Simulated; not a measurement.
## Ge_Si in SiC (F-43m), charge 0

Aim: the structure, spin and electronic states of Ge_Si in SiC (F-43m) with charge 0. The model is a cell of 54 host atoms with 1 Si taken out and 1 Ge put in.

Program: an electronic-structure code. Level of theory: plane-wave PAW DFT, r2SCAN; relaxation and single points of a defect supercell. Results are calculated unless marked as measured.

### 1. Set-up

The cell holds 54 atoms: 26 Si, 27 C and 1 Ge. Its edges and angles: a = 9.242 Å, b = 9.242 Å, c = 9.242 Å, α = 60.0°, β = 60.0°, γ = 60.0°. It derives from SiC (space group F-43m). Nearest the centre at fractional (0.333, 0.667, 0.667): Ge35 at 0.00 Å, C30 at 1.89 Å, C34 at 1.89 Å, C36 at 1.89 Å, C18 at 1.89 Å, Si25 at 3.08 Å, Si23 at 3.08 Å, Si13 at 3.08 Å.

Coordinates:

```xyz
54
Lattice="0.0000 6.5349 6.5349 6.5349 0.0000 6.5349 6.5349 6.5349 0.0000" Properties=species:S:1:pos:R:3 pbc="T T T"
Si    0.0000    0.0000    0.0000
C     1.0891    1.0891    1.0891
Si    2.1783    2.1783    0.0000
C     3.2674    3.2674    1.0891
Si    4.3566    4.3566    0.0000
C     5.4457    5.4457    1.0891
Si    2.1783    0.0000    2.1783
C     3.2674    1.0891    3.2674
Si    4.3566    2.1783    2.1783
C     5.4457    3.2674    3.2674
Si    6.5349    4.3566    2.1783
C     7.6240    5.4457    3.2674
Si    4.3566    0.0000    4.3566
C     5.4457    1.0891    5.4457
Si    6.5349    2.1783    4.3566
C     7.6240    3.2674    5.4457
Si    8.7132    4.3566    4.3566
C     9.8023    5.4457    5.4457
Si    0.0000    2.1783    2.1783
C     1.0891    3.2674    3.2674
Si    2.1783    4.3566    2.1783
C     3.2674    5.4457    3.2674
Si    4.3566    6.5349    2.1783
C     5.4457    7.6240    3.2674
Si    2.1783    2.1783    4.3566
C     3.2674    3.2674    5.4457
Si    4.3566    4.3566    4.3566
C     5.4457    5.4457    5.4457
Si    6.5349    6.5349    4.3566
C     7.6240    7.6240    5.4457
Si    4.3566    2.1783    6.5349
C     5.4457    3.2674    7.6240
Si    6.5349    4.3566    6.5349
C     7.6240    5.4457    7.6240
Ge    8.7132    6.5349    6.5349
C     9.8023    7.6240    7.6240
Si    0.0000    4.3566    4.3566
C     1.0891    5.4457    5.4457
Si    2.1783    6.5349    4.3566
C     3.2674    7.6240    5.4457
Si    4.3566    8.7132    4.3566
C     5.4457    9.8023    5.4457
Si    2.1783    4.3566    6.5349
C     3.2674    5.4457    7.6240
Si    4.3566    6.5349    6.5349
C     5.4457    7.6240    7.6240
Si    6.5349    8.7132    6.5349
C     7.6240    9.8023    7.6240
Si    4.3566    4.3566    8.7132
C     5.4457    5.4457    9.8023
Si    6.5349    6.5349    8.7132
C     7.6240    7.6240    9.8023
Si    8.7132    8.7132    8.7132
C     9.8023    9.8023    9.8023
```

Screening for the image-charge correction: ε∞ = 7.06, ε0 = 10.43, computed on the host (DFPT, PBEsol, on the r2SCAN cell), and a cell off the functional's own equilibrium shifts the ionic part.

The cell's shortest repeat is 9.2 Å.

### 2. Relaxation, r2SCAN

Each atom starts 0.05 Å or so off its site in a random direction: a symmetric start keeps its symmetry, and would miss off-centre moves and Jahn–Teller distortions. Forces are taken on a 2×2×2 shifted mesh.

Contents of q0.relax/input.yaml:

```yaml
crystal:
  lattice:
    - [0.0, 2.17829624, 2.17829624]
    - [2.17829624, 0.0, 2.17829624]
    - [2.17829624, 2.17829624, 0.0]
  atoms:
    - { symbol: Si, position: [0.0, 0.0, 0.0] }
    - { symbol: C, position: [0.25, 0.25, 0.25] }
  supercell: [3, 3, 3]
  defects: [{ substitution: { at: 34, symbol: Ge } }]
basis:
  ecutwfc: 500
  xc_grid: 2
hamiltonian:
  xc: r2scan
  pseudopotentials: { kind: paw, paw: { folder: soft_1 } }
kpoints:
  mp_grid: { grid: [2, 2, 2], shift: [0.5, 0.5, 0.5] }
scf:
  occupations: { method: fixed }
  max_iter: 80
output:
  forces: true
  charged_corrections: { epsilon: 7.06, static_epsilon: 10.43 }
relax:
  f_tol: 0.02
  max_steps: 80
  random_displacement: { amplitude: 0.05, seed: 5044 }
checkpoint:
  write: "../q0.relax.run"
  compress: false
  write_wavefunctions: true
  write_every: 100000
```

Started as:

```bash
dft run input.yaml --threads 4 --pin off --max-ram 7536MiB --backend cpu --events-out ev --progress --plain --runs-dir out
```

Numbers of over 12 decimals in the logs are rounded to 6 here.

Output:

```text
[... repeated set-up lines and file paths are left out, and long positions are rounded to six places ...]
Engine: dft, aarch64-unknown-linux-gnu
Pseudopotentials: kind: paw
Pseudopotential: Si, paw, valence charge 4, recommended cutoff 500 eV (meta_gga), soft_1/Si.paw
Pseudopotential: C, paw, valence charge 4, recommended cutoff 500 eV (meta_gga), soft_1/C.paw
Pseudopotential: Ge, paw, valence charge 14, recommended cutoff 500 eV (meta_gga), soft_1/Ge.paw
Functional definition: r2SCAN
  parameter k0 = 0.174
  parameter k1 = 0.065
  parameter a1 = 4.9479
  exchange = r2scan_x(k0 = k0, k1 = k1, a1 = a1)
  correlation = r2scan_c
Crystal: 54 atoms, lattice volume = 558.142 Å³
Basis set: ecut = 500 eV, 14163 PW (Γ), exchange–correlation on 144×144×144 points (8 copies of the dense FFT grid, shifted against one another)
Bands: 167, of which v1, the nominal top of the filled ones, is band 113 counted from 1 (112 counted from 0)
Symmetry: 1 space group operations
k-points: 4 of 8 (time reversal used)
Non-local potential: Si, projectors of the file, l = 0: 2, l = 1: 2, l = 2: 1
Non-local potential: C, projectors of the file, l = 0: 2, l = 1: 2, l = 2: 1
Non-local potential: Ge, projectors of the file, l = 0: 2, l = 1: 2, l = 2: 3, l = 3: 1
PAW form: soft (Blöchl's): semilocal exchange-correlation on the pseudo side does not see the compensation charge
PAW frozen core: Si, regenerated for the run's functional (the file was generated under x = pbe(κ = 0.804, μ = 0.219515), c = pbe(β = 0.066725))
PAW frozen core: C, regenerated for the run's functional (the file was generated under x = pbe(κ = 0.804, μ = 0.219515), c = pbe(β = 0.066725))
PAW frozen core: Ge, regenerated for the run's functional (the file was generated under x = pbe(κ = 0.804, μ = 0.219515), c = pbe(β = 0.066725))
PAW one-centre angular grid: Si, 302 points (default); XC on 160 Gauss nodes
PAW one-centre angular grid: C, 302 points (default); XC on 219 of its mesh's 2255 points in the sphere
PAW one-centre angular grid: Ge, 590 points (default); XC on 160 Gauss nodes
Initial density: superposition of atomic densities (chi_scale 0.1, normalization cell, long waves kept (reshape's long-wave potential 0.03 eV rms))
Initial wavefunctions: pseudopotential atomic-orbital guess
Functional: x = r2scan, c = r2scan; τ floored in thin density (d = 2e-4 eV/Å³)
SCF iter   1: F=—  HF=-27756.104579 eV  |F-HF|=—  |Δ(HF+E_count)|=         —  Δρ=1.34e-1  dr2=1.23e2  dr2_τ=1.41e1  ethr=3.10e-3  ⟨swp⟩=5.0  Hψ=2313  notcnv=0  defer=204
preconditioner: auto → Resta (q_TF=auto, 2.347 Å⁻¹)  ε∞=3.7  [insulator: Δε(μ)=3.647 eV  Ē_g=14.382 eV  n_scr=112 (ndim 8)  ℏωp=23.6 eV  f_vac=0.000  ε∞_Penn≈3.7]
SCF iter   2: F=—  HF=-27725.188042 eV  |F-HF|=—  |Δ(HF+E_count)|=    3.09e1  Δρ=4.94e-2  dr2=1.27e1  dr2_τ=1.40e0  ethr=3.10e-3  ⟨swp⟩=3.2  Hψ=1461  notcnv=0  defer=195
SCF iter   3: F=—  HF=-27725.977245 eV  |F-HF|=—  |Δ(HF+E_count)|=   7.89e-1  Δρ=1.88e-2  dr2=1.30e0  dr2_τ=4.38e-2  ethr=3.10e-3  ⟨swp⟩=2.0  Hψ=897  notcnv=0  defer=204
SCF iter   4: F=—  HF=-27726.225862 eV  |F-HF|=—  |Δ(HF+E_count)|=   2.49e-1  Δρ=1.77e-3  dr2=1.24e-2  dr2_τ=1.38e-3  ethr=5.74e-4  ⟨swp⟩=3.0  Hψ=923  notcnv=0  defer=204
SCF iter   5: F=—  HF=-27726.226627 eV  |F-HF|=—  |Δ(HF+E_count)|=   7.65e-4  Δρ=5.09e-4  dr2=1.09e-3  dr2_τ=5.84e-5  ethr=5.47e-6  ⟨swp⟩=2.0  Hψ=939  notcnv=0  defer=208
SCF iter   6: F=—  HF=-27726.225879 eV  |F-HF|=—  |Δ(HF+E_count)|=   7.48e-4  Δρ=1.57e-4  dr2=1.34e-4  dr2_τ=7.22e-6  ethr=4.84e-7  ⟨swp⟩=2.0  Hψ=1128  notcnv=0  defer=208
SCF iter   7: F=-27726.225879 eV  HF=-27726.225878 eV  |F-HF|=4.86e-7  |Δ(HF+E_count)|=   1.02e-6  Δρ=4.47e-5  dr2=9.86e-6  dr2_τ=8.29e-7  ethr=4.42e-9  ⟨swp⟩=4.0  Hψ=2410  notcnv=0
SCF 1 converged in 7 iterations: F = -27726.225879 eV  dr2 = 9.86e-6
  greatest PAW one-centre occupation: 0.998 electrons in one spin orbital (limit 2), on the Ge atom at site 34 (counted from 0), in its partial waves of l = 2
relax step   1: F+E_penalty+E_count = -27726.22587894 eV  Δ(F+E_penalty+E_count) = +0.000e0 eV  max|allowed force component| = 2.438e0 eV/Å  Δτ_max = 0.0000 Å  (7 SCF iters, dr2 threshold 1.00e-5 eV, accepted)
[... the SCF cycles and remarks between the steps are left out from here to the last step ...]
relax step   2: F+E_penalty+E_count = -27727.79960798 eV  Δ(F+E_penalty+E_count) = -1.574e0 eV  max|allowed force component| = 1.054e0 eV/Å  Δτ_max = 0.0668 Å  (5 SCF iters, dr2 threshold 1.00e-4 eV, accepted)
relax step   3: F+E_penalty+E_count = -27728.34899815 eV  Δ(F+E_penalty+E_count) = -5.494e-1 eV  max|allowed force component| = 4.080e-2 eV/Å  Δτ_max = 0.0404 Å  (5 SCF iters, dr2 threshold 6.95e-5 eV, accepted)
relax step   4: F+E_penalty+E_count = -27728.34900194 eV  Δ(F+E_penalty+E_count) = -3.789e-6 eV  max|allowed force component| = 4.104e-2 eV/Å  Δτ_max = 0.0000 Å  (4 SCF iters, accepted)
SCF iter   1: F=—  HF=-27728.349753 eV  |F-HF|=—  |Δ(HF+E_count)|=         —  Δρ=1.85e-4  dr2=2.37e-4  dr2_τ=1.39e-4  ethr=1.56e-6  ⟨swp⟩=5.0  Hψ=1241  notcnv=0  defer=207
SCF iter   2: F=—  HF=-27728.349744 eV  |F-HF|=—  |Δ(HF+E_count)|=   8.64e-6  Δρ=1.00e-4  dr2=5.88e-5  dr2_τ=4.08e-7  ethr=1.05e-7  ⟨swp⟩=2.8  Hψ=1057  notcnv=0  defer=207
SCF iter   3: F=—  HF=-27728.349504 eV  |F-HF|=—  |Δ(HF+E_count)|=   2.40e-4  Δρ=1.59e-5  dr2=1.22e-6  dr2_τ=1.10e-7  ethr=2.60e-8  ⟨swp⟩=2.0  Hψ=809  notcnv=0  defer=192
SCF iter   4: F=—  HF=-27728.349505 eV  |F-HF|=—  |Δ(HF+E_count)|=   2.79e-7  Δρ=5.08e-6  dr2=1.36e-7  dr2_τ=1.37e-8  ethr=4.42e-11  ⟨swp⟩=5.0  Hψ=2344  notcnv=0
SCF iter   5: F=-27728.349505 eV  HF=-27728.349505 eV  |F-HF|=1.91e-9  |Δ(HF+E_count)|=   2.57e-8  Δρ=1.11e-6  dr2=7.53e-9  dr2_τ=1.16e-9  ethr=4.42e-11  ⟨swp⟩=4.0  Hψ=1917  notcnv=0
SCF 5 converged in 5 iterations: F = -27728.349505 eV  dr2 = 7.53e-9
relax step   5: F+E_penalty+E_count = -27728.34950464 eV  Δ(F+E_penalty+E_count) = -5.027e-4 eV  max|allowed force component| = 4.250e-3 eV/Å  Δτ_max = 0.0017 Å  (5 SCF iters, accepted)
NSCF: frozen V_eff on 4 k-points
the band table was solved once a step of the walk had ended and its energy, with any forces and stress, was formed, with the checks that follow a solve (3805 applications of the Hamiltonian). They found nothing against the state; [...]
iter 1 solved again at ethr=3.34e-12 eV; its pass at ethr=3.10e-3 eV (dr2=7.55e-9 eV) is discarded
SCF iter   1: F=—  HF=-27728.349505 eV  |F-HF|=—  |Δ(HF+E_count)|=         —  Δρ=1.11e-6  dr2=7.54e-9  dr2_τ=1.16e-9  ethr=3.34e-12  ⟨swp⟩=1.0  Hψ=1868  notcnv=0
SCF iter   2: F=-27728.349505 eV  HF=-27728.349505 eV  |F-HF|=8.37e-10  |Δ(HF+E_count)|=  2.98e-10  Δρ=5.58e-7  dr2=1.67e-9  dr2_τ=7.84e-11  ethr=3.34e-12  ⟨swp⟩=3.0  Hψ=1478  notcnv=0
SCF 6 converged in 2 iterations: F = -27728.349505 eV  dr2 = 1.67e-9
NSCF: frozen V_eff on 4 k-points
the band table was solved once a step of the walk had ended and its energy, with any forces and stress, was formed, with the checks that follow a solve (2469 applications of the Hamiltonian). They found nothing against the state; [...]
SCF converged after 2 iterations
Free energy (F): -27728.349505 eV
Harris-Foulkes:  -27728.349505 eV  (|F-HF|=8.37e-10)
Internal energy: -27728.349505 eV  (E = F + TS)
E sigma→0 (E₀):  -27728.349505 eV
Fermi energy:    9.422169 eV
--- Per-component energies (eV) ---
  E_band       = 566.122287
  E_kinetic    = 3666.271220
  E_local      = -5280.809153  (includes V_loc(G=0)·N_el)
  E_nonlocal   = 1389.352432
  E_hartree    = 2201.292989
  E_xc         = -2752.847082
  E_vxc        = -3199.072150  (∫ρ·V_xc dr)
  E_paw        = -18250.041514  (= ΣΔE_a)
  E_vpaw       = -561.428394  (= ΣTr[D̂ρ^β])
  E_aug_tail   = 0.000372  (compensation charges beyond the density's cutoff)
  E_vtau       = 149.221906  (kinetic-family band-sum trace: ∫τ·v_τ [+ j·A + Jᵃ·Aᵃ] dr)
  E_ewald      = -8697.826852
  E_core_change = -3.741916  (= ΣΔE_core)
  E_smearing   = -0.000000  (= −TS)
  E_closure    = 0.000000  (closes the sum)
  Σ components = -27728.349505   (vs F -27728.349505, Δ=0.00e0)
--- Forces (eV/Å), atoms counted from 1 ---
  atom   1  Si     0.00019959     0.00031182    -0.00063131
  atom   2  C     -0.00041108     0.00064397     0.00025037
  [... 2 atoms left out ...]
  atom   5  Si    -0.00069230    -0.00095109     0.00122018
  [... 7 atoms left out ...]
  atom  13  Si     0.00021404    -0.00096915     0.00011361
  [... 4 atoms left out ...]
  atom  18  C     -0.00043758     0.00012346     0.00044038
  [... 4 atoms left out ...]
  atom  23  Si    -0.00144267    -0.00166920    -0.00003245
  [... 6 atoms left out ...]
  atom  30  C     -0.00211120     0.00182289    -0.00122112
  atom  31  Si    -0.00022333    -0.00104700     0.00077564
  [... 2 atoms left out ...]
  atom  34  C      0.00306719     0.00426779    -0.00366385
  atom  35  Ge    -0.00018796    -0.00015107    -0.00010523
  atom  36  C      0.00135627     0.00182943     0.00190114
  [... 16 atoms left out ...]
  atom  53  Si    -0.00090879    -0.00127511     0.00027085
  [... 1 atom left out ...]
  max |Σ_I F_I| component: 3.27e-3 eV/Å
--- Band table (eV) ---
  k-point 0: bands = ["-14.8447", "-14.8440", "-14.8439", "-14.7630", [... 159 left out ...] "18.0195", "18.0197", "18.4783", "18.5423"]
  k-point 1: bands = ["-14.8447", "-14.8440", "-14.8439", "-14.7630", [... 159 left out ...] "18.0608", "18.1164", "18.1491", "18.2264"]
  [... further k-points left out ...]
--- Relaxed structure (5 steps of the walk, 5 accepted, 0 SCFs on fresh bases) ---
  F+E_penalty+E_count = -27728.34950464 eV   max|allowed force component| = 4.250e-3 eV/Å
  atoms:
    - { symbol: Si, position: [-0.000498, 0.000374, 0.000205] }
    - { symbol: C, position: [0.082841, 0.083737, 0.083579] }
    [... 2 atoms left out ...]
    - { symbol: Si, position: [-0.001844, 0.001303, 0.667109] }
    [... 7 atoms left out ...]
    - { symbol: Si, position: [-0.001827, 0.667253, 0.001144] }
    [... 4 atoms left out ...]
    - { symbol: C, position: [0.074474, 0.753182, 0.753018] }
    [... 4 atoms left out ...]
    - { symbol: Si, position: [0.333002, 0.001324, 0.667108] }
    [... 6 atoms left out ...]
    - { symbol: C, position: [0.418914, 0.408771, 0.752998] }
    - { symbol: Si, position: [0.333005, 0.667248, 0.001163] }
    [... 2 atoms left out ...]
    - { symbol: C, position: [0.418933, 0.753204, 0.408520] }
    - { symbol: Ge, position: [0.332819, 0.667106, 0.666885] }
    - { symbol: C, position: [0.418955, 0.753219, 0.753053] }
    [... 16 atoms left out ...]
    - { symbol: Si, position: [0.667064, 0.667257, 0.667110] }
    [... 1 atom left out ...]
```

It took 2.3 min on 4 threads of Arm Neoverse V1, shared host; peak memory 2.9 GiB.

The steps of the relaxation:

| step | energy less that of the first step (eV) | largest force component (eV/Å) |
| --- | --- | --- |
| 1 | 0.0000 | 2.4380 |
| 2 | -1.5737 | 1.0542 |
| 3 | -2.1231 | 0.0408 |
| 4 | -2.1231 | 0.0410 |
| 5 | -2.1236 | 0.0043 |

The atoms that moved most (Å, from the sites as typed, ahead of the random displacement, the mean shift of all atoms taken out):

| atom | dx | dy | dz | length |
| --- | --- | --- | --- | --- |
| C36 | 0.037 | 0.037 | 0.037 | 0.064 |
| C34 | -0.037 | -0.037 | 0.036 | 0.063 |
| C18 | 0.036 | -0.036 | -0.036 | 0.063 |
| C30 | -0.036 | 0.036 | -0.036 | 0.063 |
| Si21 | -0.003 | -0.007 | 0.007 | 0.011 |
| Si5 | 0.007 | -0.007 | -0.003 | 0.011 |
| Si17 | 0.002 | -0.007 | -0.007 | 0.011 |
| Si29 | -0.007 | 0.002 | -0.007 | 0.011 |

The largest force component ends at 0.0043 eV/Å, within the tolerance of 0.02 eV/Å. The energy fell by 2.12 eV, counted from the randomly displaced start.

Neighbours of Ge35 at the end:

| atom | distance (Å) |
| --- | --- |
| C30 | 1.949 |
| C18 | 1.949 |
| C34 | 1.950 |
| C36 | 1.950 |
| Si23 | 3.091 |
| Si51 | 3.091 |
| Si21 | 3.091 |
| Si5 | 3.091 |
| Si53 | 3.091 |
| Si31 | 3.091 |
| Si33 | 3.091 |
| Si13 | 3.091 |
| Si47 | 3.091 |
| Si25 | 3.091 |
| Si17 | 3.091 |
| Si29 | 3.091 |

(Continued in part 2 of 2.)

[Logs are printed without paths, hosts, clocks, repeated set-up lines and the standing remarks that a program may print on its own settings, such as how far it seeks lower states.]

[Hosts, paths, dates, database ids (printed as entryN), source tags and the programs' standing remarks are cut or masked in the printed files.]

[A defect's name tells the site on which it was built; relaxed atoms can leave that site.]

[For some hosts the program warned that the k-mesh of the response run may be too coarse for force constants and the static dielectric constant; such warnings are not shown here.]
